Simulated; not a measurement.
## TlBr (Pm-3m): refractive index against wavelength

The refractive index of TlBr (Pm-3m) below the direct gap (1.73 eV on the mesh) is read from one computed spectrum, n = √(Re ε).

Cell: a, b, c = 3.980, 3.980, 3.980 Å (primitive vectors), 2 atoms.

Method: PBEsol, independent particles, k-mesh 6×6×6 with interpolation inside its cells, Gaussian parameter 0.1 eV.

Launch of the response step: `dft run input.yaml --threads 4 --pin off --max-ram 8192MiB --backend cpu --events-out ev --progress --plain --runs-dir out`. The run took 4 s, on 4 threads of Intel(R) Xeon(R) Processor @ 2.70GHz, on a shared host.

| wavelength (nm) | photon energy E (eV) | n |
| --- | --- | --- |
| 3000 | 0.413 | 2.6300 |
| 2000 | 0.620 | 2.6426 |
| 1550 | 0.800 | 2.6582 |
| 1310 | 0.946 | 2.6747 |
| 1064 | 1.165 | ? |

In the single-oscillator model n² − 1 = E₀E_d/(E₀² − E²), so 1/(n² − 1) = E₀/E_d − E²/(E₀E_d) is linear in E².

Working, on the rows shown:

| x = E² (eV²) | y = 1/(n² − 1) |
| --- | --- |
| 0.170801 | 0.169007 |
| 0.384302 | 0.167131 |
| 0.639837 | 0.164853 |
| 0.895757 | 0.162495 |

Means: x̄ = 0.52267, ȳ = 0.16587. Σ(x − x̄)(y − ȳ) = -0.002657, Σ(x − x̄)² = 0.2959. Slope = -0.002657 / 0.2959 = -0.008979; intercept = ȳ − slope · x̄ = 0.17056. Turned back into n, the line misses the rows shown by at most 0.00023.

Q: Fill in the last column of the withheld row.

A: At x = 1.3578 the line gives y = 0.15837, that is 2.7045. The run gave 2.7069, so the extrapolation is off by 0.0024, 3 % of the range in the table.

Refitted with all rows, the slope is -0.009235 and the intercept 0.17068. These give E₀ = √(intercept/−slope) = 4.30 eV and E_d = E₀/intercept = 25.2 eV; E₀ is 2.5 times the direct gap. The electronic limit at long wavelengths, without lattice vibrations, is n = √(1 + 1/intercept) = 2.619. Excitons are left out and so are local fields. Spin-orbit coupling is left out.
